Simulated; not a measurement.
# InP (F-43m): phonons up a ladder of methods, part 3 of 3

Wanted: the same phonon run on InP (F-43m) at several levels of theory.

DFT LDA, scalar-relativistic, plane waves, PAW; PAW set soft_1 (the session's first sound run).

So far, highest optical mode at the zone centre (no LO-TO term) (cm⁻¹): step 4 (a first phonon run, LDA, PAW; PAW set soft_1) 304; step 6 (k-mesh 20×20×20, LDA, PAW; PAW set soft_1) 304; step 8 (PBE, PAW; PAW set soft_1, cell volume +7.0 %, k-mesh 20×20×20) 284; step 10 (PBE+D3(BJ), PAW; PAW set soft_1, cell volume +3.5 %, k-mesh …) 297.

The database entry behind the starting cell differs from later determinations by our own check (0.1 to 0.3 % short, probably kX units), so it need not match the best structure at ambient conditions.

In doubt: the program warns that the response may not be converged on this k-mesh (steps 6, 8, 10), which bears on the force constants and all frequencies.

### Step 11. Relaxation at the next level, cutoff 500 eV, k-mesh 20×20×20

The meta-GGA r2SCAN uses the kinetic energy density and often gives cells nearer experiment than a GGA. The cell is relaxed at this level first, starting from the base cell; the level goes from LDA, PAW; PAW set soft_1 to r2SCAN, PAW; PAW set soft_1, with a cutoff of 500 eV.

This step: DFT r2SCAN, scalar-relativistic, plane waves, PAW; PAW set soft_1.

The input, input.yaml:

```yaml
crystal:
  lattice:
    - [0.0, 2.9134907638, 2.9134907638]
    - [2.9134907638, 0.0, 2.9134907638]
    - [2.9134907638, 2.9134907638, 0.0]
  atoms:
    - { symbol: In, position: [0.0, 0.0, 0.0] }
    - { symbol: P, position: [0.25, 0.25, 0.25] }
kpoints:
  mp_grid: { grid: [20, 20, 20] }
hamiltonian:
  xc: r2scan
  pseudopotentials: { kind: paw, paw: { folder: soft_1 } }
scf:
  occupations: { method: fixed }
output:
  forces: true
  stress: true
  eigenvalues: true
relax:
  adjacent_minimum: "off"
  f_tol: 0.001
  max_steps: 60
  cell: { stress_tol: 0.01 }
```

The run is started by

```
$ dft run input.yaml --threads 4 --pin off --max-ram 16384MiB --backend cpu --events-out ev --progress --plain --runs-dir out
```

Numbers of over 12 decimals in the logs are rounded to 6 here.

The program printed:

```text
[...]
Crystal: 2 atoms, lattice volume = 49.462 Å³
Basis set: ecut = 500 eV, 1243 PW (Γ), exchange–correlation on 128×128×128 points (64 copies of the dense FFT grid, shifted against one another)
Bands: 13, of which v1, the nominal top of the filled ones, is band 9 counted from 1 (8 counted from 0)
Symmetry: 24 space group operations
[...]
k-point 255: bands = [... 5 lower, -2.8371, 0.9387, 3.5918, 3.6568, 11.1221, 11.2361, 12.5241, 13.1259]
--- Relaxed structure (4 steps of the walk, 4 accepted, 1 SCFs on fresh bases) ---
[...]
cell:  # Å, volume = 51.5438 Å³
    - [0, 2.953808, 2.953808]
    - [2.953808, 0, 2.953808]
    - [2.953808, 2.953808, 0]
  atoms:
    - { symbol: In, position: [0, 0, 0] }
    - { symbol: P, position: [0.25, 0.25, 0.25] }
[key lines of the parts left out:]
SCF converged after 7 iterations
Free energy (F): -6371.802140 eV
Fermi energy:    6.551743 eV
P = ⅓ Tr σ = 0.0018 GPa (0.018 kbar)
```

Elapsed: 54 s, on 4 threads of Arm Neoverse V2, shared host; peak memory 0.74 GiB; 3.6 min of CPU time.

The steps of the relaxation:

| step | energy less that of the first step (eV) | largest force component (eV/Å) | pressure (GPa) | volume (Å³) |
| --- | --- | --- | --- | --- |
| 1 | 0.0000 | 0.0000 | 3.09 | 49.46 |
| 2 | -0.0186 | 0.0000 | -0.49 | 51.92 |
| 3 | -0.0192 | 0.0000 | -0.04 | 51.57 |
| 4 | -0.0192 | 0.0000 | 0.00 | 51.54 |
| 5* | -0.0193 | 0.0000 | 0.00 | 51.54 |

Relaxation steps marked * repeat the geometry before them on a plane-wave basis chosen anew for their cell, so energy and pressure can jump there.

The run keeps the 24 symmetry operations that it works with, so distortions that break them were not tested.

| conventional cell, symmetrised | before | after | change |
| --- | --- | --- | --- |
| a (Å) | 5.827 | 5.908 | +1.4 % |
| b (Å) | 5.827 | 5.908 | +1.4 % |
| c (Å) | 5.827 | 5.908 | +1.4 % |
| volume (Å³/atom) | 24.73 | 25.77 | +4.2 % |

The relaxed structure:

```xyz
2
Lattice="0.0000 2.9538 2.9538 2.9538 0.0000 2.9538 2.9538 2.9538 0.0000" Properties=species:S:1:pos:R:3 pbc="T T T"
In    0.0000    0.0000    0.0000
P     1.4769    1.4769    1.4769
```

The volume is 25.77 Å³/atom, +4.2 % against the base level.

The cell grew by 4.2 % in volume.

### Step 12. Phonons at this level, cutoff 500 eV, k-mesh 20×20×20

Phonons at this level's own cell.

input.yaml, the sections that differ from step 11:

```yaml
crystal:
  lattice:
    - [0.0, 2.9538079432, 2.9538079432]
    - [2.9538079432, 0.0, 2.9538079432]
    - [2.9538079432, 2.9538079432, 0.0]
  atoms:
    - { symbol: In, position: [0.0, 0.0, 0.0] }
    - { symbol: P, position: [0.25, 0.25, 0.25] }
output:
  eigenvalues: true
phonons:
  method: dfpt
  dielectric: true
  rigid_motions: translations
# kpoints, hamiltonian, scf: as in step 11
# relax: removed
```

The program printed:

```text
[...]
Crystal: 2 atoms, lattice volume = 51.544 Å³
Basis set: ecut = 500 eV, 1363 PW (Γ), exchange–correlation on 160×160×160 points (125 copies of the dense FFT grid, shifted against one another)
Bands: 13, of which v1, the nominal top of the filled ones, is band 9 counted from 1 (8 counted from 0)
Symmetry: 24 space group operations
k-points: 1166 of 8000 (irreducible under 4 space group operations, time reversal used)
[...]
optical modes at Γ + LO–TO along q̂ = [1.0000, 0.0000, 0.0000]:
      ω (cm⁻¹)  modes    IR ((D/Å)²/amu)
[...]
optical modes at Γ + LO–TO along q̂ = [0.0000, 1.0000, 0.0000]:
      ω (cm⁻¹)  modes    IR ((D/Å)²/amu)
        295.88      2            12.5852
        338.05      1             6.2926
  optical modes at Γ + LO–TO along q̂ = [0.0000, 0.0000, 1.0000]:
      ω (cm⁻¹)  modes    IR ((D/Å)²/amu)
        295.88      2            12.5852
        338.05      1             6.2926
[key lines of the parts left out:]
SCF converged after 8 iterations
Free energy (F): -6371.802140 eV
Fermi energy:    6.551745 eV
```

Elapsed: 6.3 min, on 4 threads; peak memory 4.1 GiB.

Without the LO-TO term. Patterns of degenerate modes are one choice out of their space. Modes at Γ, with each element's share of the kinetic energy:

| mode | frequency (cm⁻¹) | symmetry | In % | P % |
| --- | --- | --- | --- | --- |
| 1 | 0.0 | acoustic | 79 | 21 |
| 2 | 0.0 | acoustic | 79 | 21 |
| 3 | 0.0 | acoustic | 79 | 21 |
| 4 | 295.9 | T2 | 21 | 79 |
| 5 | 295.9 | T2 | 21 | 79 |
| 6 | 295.9 | T2 | 21 | 79 |

The highest optical mode at the zone centre (no LO-TO term) is 295.9 cm⁻¹, -7.7 cm⁻¹ against the base run, at a volume +4.2 % from the base.

### Step 13. Relaxation at the next level, cutoff 420 eV, k-mesh 10×10×10

A screened hybrid mixes in a quarter of short-range exact exchange, which tends to open gaps and stiffen bonds; exact exchange is dear, so it runs on a coarser k mesh. The cell is relaxed at this level first, starting from the base cell; the level goes from LDA, PAW; PAW set soft_1 to HSE06, PAW; PAW set soft_1, with a 10×10×10 k mesh.

This step: DFT HSE06, scalar-relativistic, plane waves, PAW; PAW set soft_1.

The input, input.yaml:

```yaml
crystal:
  lattice:
    - [0.0, 2.9134907638, 2.9134907638]
    - [2.9134907638, 0.0, 2.9134907638]
    - [2.9134907638, 2.9134907638, 0.0]
  atoms:
    - { symbol: In, position: [0.0, 0.0, 0.0] }
    - { symbol: P, position: [0.25, 0.25, 0.25] }
kpoints:
  mp_grid: { grid: [10, 10, 10] }
hamiltonian:
  xc: hse06
  pseudopotentials: { kind: paw, paw: { folder: soft_1 } }
scf:
  occupations: { method: fixed }
output:
  forces: true
  stress: true
  eigenvalues: true
relax:
  adjacent_minimum: "off"
  f_tol: 0.001
  max_steps: 60
  cell: { stress_tol: 0.01 }
```

The program printed:

```text
[...]
davidson cushion auto → on  (no smearing: the cushion is to keep the highest requested band from converging to the state above it; pin scf.eigensolver.cushion to override)
Crystal: 2 atoms, lattice volume = 49.462 Å³
Basis set: ecut = 420 eV, 941 PW (Γ), exchange–correlation on 60×60×60 points (8 copies of the dense FFT grid, shifted against one another)
[...]
k-point 2: bands = [... 5 lower, -5.7725, 3.5284, 5.9271, 5.9271, 8.8856, 11.8515, 11.8515, 11.9492]
  k-point 46: bands = [... 5 lower, -3.6861, 0.3662, 3.2718, 3.3453, 10.8634, 11.2529, 13.3952, 13.8158]
--- Relaxed structure (4 steps of the walk, 4 accepted, 1 SCFs on fresh bases) ---
[...]
cell:  # Å, volume = 51.4006 Å³
    - [0, 2.951070, 2.951070]
    - [2.951070, 0, 2.951070]
    - [2.951070, 2.951070, 0]
  atoms:
    - { symbol: In, position: [0, 0, 0] }
    - { symbol: P, position: [0.25, 0.25, 0.25] }
[key lines of the parts left out:]
Free energy (F): -6358.582401 eV
Fermi energy:    6.350890 eV
P = ⅓ Tr σ = 0.0024 GPa (0.024 kbar)
```

The job ended after 2.8 min (4 threads; peak memory 5.7 GiB; 11 min of CPU time).

The steps of the relaxation:

| step | energy less that of the first step (eV) | largest force component (eV/Å) | pressure (GPa) | volume (Å³) |
| --- | --- | --- | --- | --- |
| 1 | 0.0000 | 0.0000 | 2.91 | 49.46 |
| 2 | -0.0161 | 0.0000 | -0.50 | 51.78 |
| 3 | -0.0168 | 0.0000 | -0.03 | 51.43 |
| 4 | -0.0168 | 0.0000 | 0.00 | 51.40 |
| 5* | -0.0170 | 0.0000 | 0.00 | 51.40 |

Relaxation steps marked * repeat the geometry before them on a plane-wave basis chosen anew for their cell, so energy and pressure can jump there.

Forces are held to the 24 operations that the run works with; a distortion that breaks them can't arise in this run.

| conventional cell, symmetrised | before | after | change |
| --- | --- | --- | --- |
| a (Å) | 5.827 | 5.902 | +1.3 % |
| b (Å) | 5.827 | 5.902 | +1.3 % |
| c (Å) | 5.827 | 5.902 | +1.3 % |
| volume (Å³/atom) | 24.73 | 25.70 | +3.9 % |

Final coordinates:

```xyz
2
Lattice="0.0000 2.9511 2.9511 2.9511 0.0000 2.9511 2.9511 2.9511 0.0000" Properties=species:S:1:pos:R:3 pbc="T T T"
In    0.0000    0.0000    0.0000
P     1.4755    1.4755    1.4755
```

The volume is 25.70 Å³/atom, +3.9 % against the base level.

### Step 14. Phonons at this level, cutoff 420 eV, k-mesh 10×10×10

Phonons at this level's own cell. They come from finite displacements.

input.yaml, the sections that differ from step 13:

```yaml
crystal:
  lattice:
    - [0.0, 2.9510695969, 2.9510695969]
    - [2.9510695969, 0.0, 2.9510695969]
    - [2.9510695969, 2.9510695969, 0.0]
  atoms:
    - { symbol: In, position: [0.0, 0.0, 0.0] }
    - { symbol: P, position: [0.25, 0.25, 0.25] }
output:
  eigenvalues: true
phonons:
  method: fd
  supercell: [1, 1, 1]
# kpoints, hamiltonian, scf: as in step 13
# relax: removed
```

The program printed:

```text
[...]
Crystal: 2 atoms, lattice volume = 51.401 Å³
Basis set: ecut = 420 eV, 965 PW (Γ), exchange–correlation on 90×90×90 points (27 copies of the dense FFT grid, shifted against one another)
Bands: 13, of which v1, the nominal top of the filled ones, is band 9 counted from 1 (8 counted from 0)
Symmetry: 24 space group operations
k-points: 47 of 1000 (time reversal used)
[...]
density of states and harmonic sums: on the 18×18×18 q-mesh, interpolated from the force constants of a 1×1×1 supercell (no non-analytic term)
  largest difference from the sums on the solved wave vectors: F 4.94e-1 eV, S 7.53e-4 and C_V 2.58e-4 eV/K
  zero-point energy: 0.072738 eV/cell   skipped modes (ω ≤ 0): 3   left out of the sums: 8.57e-5 of the cell's modes: C_V's classical limit lies that fraction below 3 k_B per atom; for a crystal, a wire or a layer, F and S can be off by more, and a phonons.interpolated_qmesh denser along its periods is the remedy for the sampling
[key lines of the parts left out:]
Free energy (F): -6358.582399 eV
Fermi energy:    6.350885 eV
```

It took 2.3 min on 4 threads; peak memory 6.2 GiB; 8.9 min of CPU time.

Without the LO-TO term. Patterns of degenerate modes are one choice out of their space. Modes at Γ, with each element's share of the kinetic energy:

| mode | frequency (cm⁻¹) | symmetry | In % | P % |
| --- | --- | --- | --- | --- |
| 1 | 0.0 | acoustic | 79 | 21 |
| 2 | 0.0 | acoustic | 79 | 21 |
| 3 | 0.0 | acoustic | 79 | 21 |
| 4 | 300.3 | T2 | 21 | 79 |
| 5 | 300.3 | T2 | 21 | 79 |
| 6 | 300.3 | T2 | 21 | 79 |

The highest optical mode at the zone centre (no LO-TO term) is 300.3 cm⁻¹, -3.3 cm⁻¹ against the base run, at a volume +3.9 % from the base.

### Step 15. Comparing the runs

Times are for 4 threads of Arm Neoverse V2, shared host. Results by setting:

| no. | level | highest optical mode at the zone centre (no LO-TO term) (cm⁻¹) | volume per atom (Å³) | time | memory (GiB) |
| --- | --- | --- | --- | --- | --- |
| 1 | LDA, PAW; PAW set soft_1 | 303.6 | 24.73 | 11 min | 4.4 |
| 2 | PBE, PAW; PAW set soft_1 | 284.1 | 26.46 | 2.5 min | 3.0 |
| 3 | PBE+D3(BJ), PAW; PAW set soft_1 | 296.6 | 25.60 | 2.4 min | 3.1 |
| 4 | r2SCAN, PAW; PAW set soft_1 | 295.9 | 25.77 | 6.3 min | 4.1 |
| 5 | HSE06, PAW; PAW set soft_1 | 300.3 | 25.70 | 2.3 min | 6.2 |

### Step 16. Results

* highest optical mode at the zone centre (no LO-TO term), LDA, PAW; PAW set soft_1: 304 cm⁻¹
* highest optical mode at the zone centre (no LO-TO term), PBE, PAW; PAW set soft_1: 284 cm⁻¹
* highest optical mode at the zone centre (no LO-TO term), PBE+D3(BJ), PAW; PAW set soft_1: 297 cm⁻¹
* highest optical mode at the zone centre (no LO-TO term), r2SCAN, PAW; PAW set soft_1: 296 cm⁻¹
* highest optical mode at the zone centre (no LO-TO term), HSE06, PAW; PAW set soft_1: 300 cm⁻¹

**Reading.** Across the rungs the highest optical mode at the zone centre (no LO-TO term) spans 284 cm⁻¹ (PBE, PAW; PAW set soft_1) to 304 cm⁻¹ (LDA, PAW; PAW set soft_1), a spread of 6.4 % of the base value, while the cell spans 24.73 (LDA, PAW; PAW set soft_1) to 26.46 Å³/atom (PBE, PAW; PAW set soft_1). The phonon runs cost from 8.9 min (HSE06, PAW; PAW set soft_1) to 44 min (LDA, PAW; PAW set soft_1) of CPU time. The rungs differ in method, mesh or in what they compute (field response, Raman tensors), so these times are not like for like. Each level has its own relaxed cell, and hybrids run on coarser k meshes. With the field response the log warns that the k mesh is coarse for the force constants too, so the frequencies may not be converged. The PAW files were made for PBE and serve the other functionals too. In the phonons the program treats the change of the C6 weights of the dispersion term with coordination only in part. These are harmonic frequencies at zero temperature: anharmonic shifts, linewidths and thermal expansion are left out.

Comparison with the measured values:

```
             quantity  measured  r2SCAN, PAW; PAW set soft_1  HSE06, PAW; PAW set soft_1
Raman mode, TO (cm⁻¹)     306.9                 296 (-3.6 %)                300 (-2.1 %)
```

Measured values from pmc:9331096 (2022).

**Verdict.** For the Raman mode, of the levels listed nearest comes HSE06, PAW; PAW set soft_1 (-2.1 %) and farthest r2SCAN, PAW; PAW set soft_1 (-3.6 %). For Raman mode the calculation has a static lattice, without zero-point motion or thermal expansion.

[Logs are printed without paths, hosts, clocks, repeated set-up lines and the standing remarks that a program may print on its own settings, such as how far it seeks lower states.]

[Hosts, paths, dates, database ids (printed as entryN), source tags and the programs' standing remarks are cut or masked in the printed files.]
